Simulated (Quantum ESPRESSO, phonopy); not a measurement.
# InP: optical frequency at Gamma without the LO-TO term against V/V0, fitted and tested on a withheld row

The database entry behind the starting cell differs from later determinations by our own check (0.1 to 0.3 % short, probably kX units), so it need not match the best structure at ambient conditions.

System: InP, 1 In and 1 P in the cell, space group F-43m. Cell as run: a = 4.154, b = 4.154, c = 4.154 Å, angles 60.0, 60.0, 60.0°, 2 atoms. From the study “InP (F-43m): a volume series of phonon spectra”.

Method: DFT PBE+D3(BJ), scalar-relativistic, plane waves, GBRV ultrasoft pseudopotentials (Quantum ESPRESSO 7.5). Settings shared by all rows: cutoff 40 Ry. The q-mesh is coarse, and the expansion can converge slowly with it. The printed pressures lie 0.57 GPa below −dE/dV of the same runs on average, in a series that spans 5.1 GPa: energy and stress disagree, as they do when the basis is incomplete, so the pressures are not converged.

Computed values, one withheld:

```
 V/V0  optical frequency at Gamma without the LO-TO term (cm⁻¹)
 0.97                                                    311.52
0.985                                                    305.41
    1                                                         ?
1.015                                                    293.51
 1.03                                                    287.91
 1.05                                                    280.69
```

Q: What optical frequency at Gamma without the LO-TO term should the row at V/V0 = 1 hold? Fit a suitable law to the other rows.

**Law.** A mode with a constant Grüneisen parameter γ obeys ln ω = const − γ ln V, a straight line in u = ln(V/1.015). In symbols, ln ω = c0 + c1 u, with optical frequency at Gamma without the LO-TO term in cm⁻¹.

**Fit.** Least squares on 5 rows: the means are -0.0053556 for u and 5.689 for ln ω; the sums about the means are Sxx = 0.0041777 and Sxy = -0.00550186. So c1 = Sxy/Sxx = -1.317 and c0 = 5.689 − c1 × (-0.0053556) = 5.68195.

```
 V/V0          u    ln ω  computed      fit  computed − fit
 0.97  -0.045348  5.7415    311.52  311.585          -0.065
0.985  -0.030002  5.7217    305.41  305.351           0.059
1.015          0  5.6819    293.51  293.521          -0.011
 1.03    0.01467  5.6626    287.91  287.905           0.005
 1.05   0.033902  5.6373    280.69  280.704          -0.014
```

The slope gives γ = −c1 = 1.32: the frequency falls as the cell expands.

**Prediction.** At V/V0 = 1, u = -0.014889, the fit gives ln ω = 5.7016, so the law predicts 299.334 cm⁻¹. The computed value is 299.46 cm⁻¹, 0.126 above the prediction (under 0.1 % of it). The row lies between fitted rows, so this is an interpolation.

Wall times in the study that this comes from, which may hold more runs than are used here (PBE+D3(BJ), InP, cutoff 40 Ry), on shared hosts:

| program | run | atoms | k-mesh | supercell | hardware | runs | wall time |
| --- | --- | --- | --- | --- | --- | --- | --- |
| Quantum ESPRESSO's pw.x | SCF | 2 | 6×6×6 | – | 8 MPI ranks of Arm Neoverse V2 | 1 | 1.8 s |
| Quantum ESPRESSO's pw.x | cell relaxation | 2 | 8×8×8 | – | 8 MPI ranks of Arm Neoverse V2 | 1 | 8.7 s |
| Quantum ESPRESSO's pw.x | SCF | 2 | 8×8×8 | – | 8 MPI ranks of Arm Neoverse V2 | 6 | 2.6 to 3.5 s each |
| Quantum ESPRESSO's ph.x | phonons by linear response | 2 | 8×8×8 | – | 8 MPI ranks of Arm Neoverse V2 | 6 | 34 to 52 s each |
| Quantum ESPRESSO's pw.x | SCF | 16 in the unit cell | 3×3×3 | 2×2×2 | 4 MPI ranks of Arm Neoverse V2 | 4 | 2 to 2.2 min each |
| Quantum ESPRESSO's pw.x | SCF | 16 in the unit cell | 4×4×4 | 2×2×2 | 4 MPI ranks of Arm Neoverse V2 | 3 | 4 to 5.7 min each |
| Quantum ESPRESSO's d3hess.x | Hessian of the dispersion term | 2 | 8×8×8 | – | 1 thread of Arm Neoverse V2 | 3 | 1.5 s each |

Each time is that of one step. Some steps read the files of earlier runs, which need not all be listed here.

[Logs are printed without paths, hosts, clocks, repeated set-up lines and the standing remarks that a program may print on its own settings, such as how far it seeks lower states.]

[Hosts, paths, dates, database ids (printed as entryN), source tags and the programs' standing remarks are cut or masked in the printed files.]

[A step with changed settings may run another functional than the one named; its input shows which.]
